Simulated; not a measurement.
# C_Al in AlN (F-43m), charge +1, part 2 of 2

One charge state (+1) of a substitutional impurity in AlN (F-43m), run in a cell of 54 host atoms with 1 Al taken out and 1 C put in.

Plane-wave PAW DFT, r2SCAN; relaxation and single points of a defect supercell at fixed charge in a uniform background.

So far: Starting point; Relaxing the atoms, r2SCAN.

## Step 3: Single point on the relaxed structure

Level of this step: plane-wave PAW DFT, r2SCAN; single point of a charged defect supercell on the structure relaxed with r2SCAN; PAW set soft_1.

Defect states can disperse in a cell of this size, so the energy is taken again at a 2×2×2 shifted mesh, on the relaxed structure. This run also reports how far each state near the gap is spread.

The sampling is now a 2×2×2 shifted mesh.

Input file qp1.point/input.yaml:

```yaml
crystal:
  checkpoint: "../qp1.relax.run"
  host: checkpoint
total_charge: 1
basis:
  ecutwfc: 500
  xc_grid: 2
hamiltonian:
  xc: r2scan
  pseudopotentials: { kind: paw, paw: { folder: soft_1 } }
kpoints:
  mp_grid: { grid: [2, 2, 2], shift: [0.5, 0.5, 0.5] }
scf:
  occupations: { method: fermi_dirac, width: 0.01 }
  max_iter: 60
output:
  forces: true
  eigenvalues: true
  charged_corrections:
    epsilon: 4.64
    static_epsilon: 8.51
    defect_position: [0.333333, 0.666667, 0.666667]
  eigenstates: { localisation: true }
  populations: true
  band_densities: [{ bands: [v1, v1] }, { bands: [c1, c1] }]
  write_density: true
  write_potential: true
  volumetric_format: npy
checkpoint:
  read: "../qp1.relax.run"
  write: "../qp1.point.run"
  compress: false
  write_wavefunctions: false
  write_every: 100000
```

Run with:

```
$ dft run input.yaml --threads 4 --pin off --max-ram 7536MiB --backend cpu --events-out ev --progress --plain --runs-dir out
```

Numbers of over 12 decimals in the logs are rounded to 6 here.

What it wrote:

```text
[...]
crystal.checkpoint: the structure is that of <dir>, a `relax` run, at its step 6: its result, under r2scan at a charge of 1 e; 54 atoms read, 0 with a starting moment; crystal.structure_sha256 for this input is
[...]
Crystal: 54 atoms, lattice volume = 563.102 Å³
Basis set: ecut = 500 eV, 14331 PW (Γ), exchange–correlation on 144×144×144 points (8 copies of the dense FFT grid, shifted against one another)
Bands: 162, of which v1, the nominal top of the filled ones, is band 108 counted from 1 (107 counted from 0)
Symmetry: 1 space group operations
[...]
k-points: 4 of 8 (time reversal used)
[...]
SCF iter   7: F=-24780.797711 eV  HF=-24780.797711 eV  |F-HF|=3.04e-8  |Δ(HF+E_count)|=   4.78e-8  Δρ=4.00e-6  dr2=6.34e-8  dr2_τ=6.59e-9  ethr=4.63e-11  ⟨swp⟩=9.5  Hψ=4249  notcnv=0
SCF 1 converged in 7 iterations: F = -24780.797711 eV  dr2 = 6.34e-8
[...]
SCF converged after 7 iterations
Free energy (F): -24780.797711 eV
[...]
Internal energy: -24780.797711 eV  (E = F + TS)
E sigma→0 (E₀):  -24780.797711 eV
Fermi energy:    8.714549 eV
[...]
--- Forces (eV/Å), atoms counted from 1 ---
  atom   1  Al     0.03599002     0.03539829     0.03543567
  atom   2  N     -0.03558043    -0.03862747    -0.03830591
  [... 14 atoms left out ...]
  atom  17  Al     0.05696420     0.04345684     0.04398971
  atom  18  N     -0.06138471    -0.07773413    -0.07832830
  [... 10 atoms left out ...]
  atom  29  Al     0.04467947     0.05630841     0.04270680
  atom  30  N     -0.07551440    -0.05688396    -0.08234296
  [... 2 atoms left out ...]
  atom  33  Al     0.04731886     0.04670565     0.05536124
  atom  34  N     -0.08467413    -0.08064960    -0.05614026
  atom  35  C      0.04716417     0.04003394     0.04310697
  atom  36  N      0.05456565     0.05547925     0.05440341
  [... 10 atoms left out ...]
  atom  47  Al     0.04222744     0.03873569     0.02905100
  [... 3 atoms left out ...]
  atom  51  Al     0.04621526     0.02833955     0.03428626
  [... 3 atoms left out ...]
  max |Σ_I F_I| component: 1.65e-2 eV/Å
--- Charged-cell corrections in eV (Makov–Payne, q = +1.000 e, ε = 4.640 of the electrons, 8.510 with the ions) ---
[...]
E_corr1          = +0.542727  (monopole, q²α_M/2εL)
  F Makov-Payne    = n/a  (the rows are of the electrons' constant alone; dft place-levels tells what screens the charge)
[...]
--- Band table (eV) ---
[...]
[... further k-points left out ...]
--- Löwdin populations: 54 sites ---
  site symbol       q [e]
     0     Al      1.8768
     1      N      6.0429
  [... 14 atoms left out ...]
    16     Al      1.8900
    17      N      5.7321
  [... 10 atoms left out ...]
    28     Al      1.8900
    29      N      5.7318
  [... 2 atoms left out ...]
    32     Al      1.8901
    33      N      5.7317
    34      C      3.5645
    35      N      5.7325
  [... 10 atoms left out ...]
    46     Al      1.8898
  [... 3 atoms left out ...]
    50     Al      1.8899
  [... 3 atoms left out ...]
  spilling = 0.007665 (of n_electrons = 216.000000)
--- Band densities, each state counted as filled ---
  window                                       electrons  max residual (eV)  cut levels
  bands: [v1, v1]                               2.000000             1.7e-9           1
  bands: [c1, c1]                               2.000000             4.1e-5           0
```

It took 42 s on 4 threads of Arm Neoverse V1, shared host; peak memory 2.5 GiB; 2.8 min of CPU time.

The column dr2 measures how far the density is from self-consistency, as an energy; F and HF (Harris–Foulkes) agree once it is small.

Under r2SCAN at a 2×2×2 shifted mesh the largest force component on this structure is 0.08 eV/Å.

States next to the filling edge at the first k-point, on the run's own zero (eigenstates.tsv). The participation number counts the atoms that a state is spread over, of 54; bands count from 0.

| spin | band | energy (eV) | occupation | participation | largest share on | share |
| --- | --- | --- | --- | --- | --- | --- |
| both | 102 | 6.300 | 2.00 | 26.0 | N2 | 0.09 |
| both | 103 | 6.342 | 2.00 | 25.7 | N34 | 0.08 |
| both | 104 | 6.388 | 2.00 | 32.4 | N36 | 0.07 |
| both | 105 | 6.389 | 2.00 | 32.4 | N36 | 0.07 |
| both | 106 | 6.597 | 2.00 | 33.7 | N40 | 0.04 |
| both | 107 | 6.597 | 2.00 | 33.7 | N2 | 0.04 |
| both | 108 | 10.953 | 0.00 | 28.5 | C35 | 0.09 |
| both | 109 | 11.599 | 0.00 | 47.5 | Al17 | 0.04 |
| both | 110 | 11.600 | 0.00 | 47.5 | Al47 | 0.04 |
| both | 111 | 11.608 | 0.00 | 44.9 | Al53 | 0.04 |
| both | 112 | 12.173 | 0.00 | 50.0 | N36 | 0.02 |

Under r2SCAN at the first k-point of a 2×2×2 shifted mesh, the highest filled state is spread over 34 of 54 atoms, and the lowest empty one, 4.36 eV above it, is spread over 29 of 54 atoms.

Valence electrons by atom (Löwdin), nearest atoms first, with the excess over far atoms of the same element, which can also hold differences between inequivalent host sites (the log counts sites from 0):

```csv
atom,distance from the centre (Å),electrons,excess
C35,0.00,3.565,-
N30,1.59,5.732,-0.298
N34,1.59,5.732,-0.298
N18,1.60,5.732,-0.298
N36,1.60,5.732,-0.298
Al29,3.05,1.890,0.008
Al47,3.05,1.890,0.008
Al33,3.06,1.890,0.008
```

Smooth density of the highest filled band in the ac plane at fractional y = 0.667, through the centre, with atoms of Al and C within 0.45 Å of it.

Ten steps, logarithmic in the rise over the least value, from '0' (0.01 × 1e-2 Å⁻³) to '9' (2.90 × 1e-2 Å⁻³), each cell a mean:
```
00112331000123331000012220
34321002343111112343210011
46653113566421002566531002
46876323678652102578753101
36898632579975211368975311
24799742258997520136887521
02468754115898641014677530
00235554311577641002456530
00122321232245431001233320
44321000354322211344211112
56642001466643102566531013
67764211368975312578764113
57887421257997521368986312
35788641135888641136887531
12577752012466641013677641
01246652001234431001356530
11123431011111211111233320
44321111343210002343211112
56642102466531002456531013
67875312467764201467764113
57887532368986411258986312
24788742246888631136887521
01467752013577641002577531
00145652000245541000245430
```
Columns run along a (9.3 Å), rows up along c (9.3 Å). Atoms in or near the plane, at fractional coordinates: Al at (0.01, 0.00), Al at (0.00, 0.33), Al at (0.01, 0.66), Al at (0.33, 0.00), Al at (0.33, 0.34), C at (0.33, 0.67), Al at (0.67, 0.00), Al at (0.67, 0.34), Al at (0.67, 0.66).

Smooth density of the lowest empty band in the ac plane at fractional y = 0.667, through the centre, with atoms of Al and C within 0.45 Å of it.

Values in Å⁻³, 13 rows by 16 columns, each cell a mean:
```
0.002 0.001 0.002 0.003 0.002 0.001 0.004 0.011 0.009 0.006 0.002 0.001 0.004 0.008 0.013 0.012
0.006 0.001 0.003 0.003 0.003 0.002 0.002 0.007 0.012 0.011 0.005 0.001 0.002 0.007 0.014 0.015
0.005 0.005 0.010 0.004 0.007 0.004 0.006 0.005 0.006 0.011 0.008 0.002 0.002 0.003 0.009 0.013
0.002 0.003 0.008 0.005 0.036 0.034 0.009 0.006 0.002 0.003 0.003 0.001 0.003 0.003 0.002 0.004
0.000 0.001 0.002 0.004 0.039 0.071 0.035 0.006 0.003 0.002 0.001 0.001 0.004 0.005 0.005 0.002
0.002 0.001 0.002 0.002 0.005 0.015 0.012 0.005 0.003 0.003 0.002 0.001 0.004 0.006 0.007 0.006
0.003 0.002 0.001 0.002 0.002 0.003 0.008 0.009 0.004 0.003 0.002 0.001 0.002 0.004 0.006 0.006
0.001 0.001 0.002 0.001 0.001 0.001 0.003 0.005 0.002 0.001 0.001 0.001 0.002 0.002 0.002 0.003
0.000 0.002 0.004 0.004 0.002 0.000 0.004 0.008 0.009 0.009 0.002 0.001 0.003 0.004 0.003 0.001
0.001 0.003 0.006 0.007 0.006 0.002 0.003 0.011 0.015 0.016 0.010 0.002 0.004 0.006 0.007 0.005
0.003 0.001 0.004 0.006 0.006 0.004 0.002 0.003 0.008 0.010 0.007 0.002 0.003 0.005 0.006 0.006
0.002 0.002 0.002 0.003 0.004 0.003 0.003 0.002 0.002 0.003 0.003 0.002 0.003 0.003 0.003 0.004
0.001 0.001 0.002 0.001 0.001 0.001 0.002 0.003 0.002 0.001 0.000 0.000 0.002 0.003 0.003 0.001
```
Columns run along a (9.3 Å), rows up along c (9.3 Å). Atoms in or near the plane, at fractional coordinates: Al at (0.01, 0.00), Al at (0.00, 0.33), Al at (0.01, 0.66), Al at (0.33, 0.00), Al at (0.33, 0.34), C at (0.33, 0.67), Al at (0.67, 0.00), Al at (0.67, 0.34), Al at (0.67, 0.66).

Valence density in the ac plane at fractional y = 0.667, through the centre, with atoms of Al and C within 0.45 Å of it. It is the smooth field of the valence electrons, not physical close to the nuclei.

Ten even steps from '0' (0.1 e/Å³) to '9' (1.8 e/Å³), each cell a mean:
```
00000000000000000000000000
00000000000000000000000000
01110000111100000122100000
12332000134210000124310000
12575211147631000135641000
02599533347963100124753100
01357656666764200012443100
00123346776332100001121100
00000113676211000000000000
00000001365200000000000000
12210000145410000122100000
13431000147741000134310000
14653100137973100135641000
13565210014664200124653100
01344210001222100012443100
00112110000011000001121100
00000000000000000000000000
00000000000000000000000000
12210000012100000122100000
13421000124321000124310000
14653100125652100135641000
13565210014664200124753100
01344210002343210012443100
00112110000111100001111100
```
Columns run along a (9.3 Å), rows up along c (9.3 Å). Atoms in or near the plane, at fractional coordinates: Al at (0.01, 0.00), Al at (0.00, 0.33), Al at (0.01, 0.66), Al at (0.33, 0.00), Al at (0.33, 0.34), C at (0.33, 0.67), Al at (0.67, 0.00), Al at (0.67, 0.34), Al at (0.67, 0.66).

From the caveats of place-levels on the r2SCAN run of this state at a 2×2×2 shifted mesh, each cut to its opening words:

- charge +1: it parts from the run at its places by a charge that spreads by about 2.2 Å along one vector (1.3 Å or more is wide), by its potential at epsilon 4.64, taken [...]
- charge +1: its alignment with the host at atomic sites is doubtful: the mean over the far sites moves by -0.2604 eV from their farther parts to their nearer, more than [...]

## Step 4: Results

```
charge                                                                 : +1
total moment                                                           : none, the run has no spin polarisation
energy gained in the first finished relaxation of this state as set up : 4.35 eV, from the randomly displaced start
largest displacement from the ideal sites                              : 0.30 Å
neighbours of C35                                                      : N 1.60, N 1.60, N 1.60, N 1.60, Al 3.06, Al 3.06, Al 3.06, Al 3.06, Al 3.06, Al 3.06, Al 3.06, Al 3.06, Al 3.06, Al 3.06 Å
move of C35 off its site                                               : 0.00 Å
highest filled state at the first k-point                              : spread over 34 of 54 atoms
lowest empty state at the first k-point                                : 4.36 eV above it, spread over 29 of 54 atoms
```

What this shows: At charge +1 the cell relaxes by 4.35 eV from its start (a figure that depends in part on that start) in its first finished relaxation; after the last one (r2SCAN) atoms stand up to 0.30 Å from the ideal sites; at the first k-point the highest filled state is spread over 34 of 54 atoms and the lowest empty one lies 4.36 eV above it. place-levels (r2SCAN) holds charge +1 at 0 μB, and puts (+1/0) at 3.10 eV above the valence top, with a gap of 3.92 eV. The energy fell by 4.352 eV from the randomly displaced start; against the sites as typed, N34 ends farthest off, by 0.30 Å, once the mean shift is taken out. Against a neutral run at the same places, place-levels reads the difference in charge as wide (2.22 Å where it is widest against the cell, wide from 1.31 Å); the carrier so read can be that of either run. Keep in mind: r2SCAN makes the gap too small and tends to spread out bound carriers.

[Logs are printed without paths, hosts, clocks, repeated set-up lines and the standing remarks that a program may print on its own settings, such as how far it seeks lower states.]

[Hosts, paths, dates, database ids (printed as entryN), source tags and the programs' standing remarks are cut or masked in the printed files.]

[A defect's name tells the site on which it was built; relaxed atoms can leave that site.]

[For some hosts the program warned that the k-mesh of the response run may be too coarse for force constants and the static dielectric constant; such warnings are not shown here.]
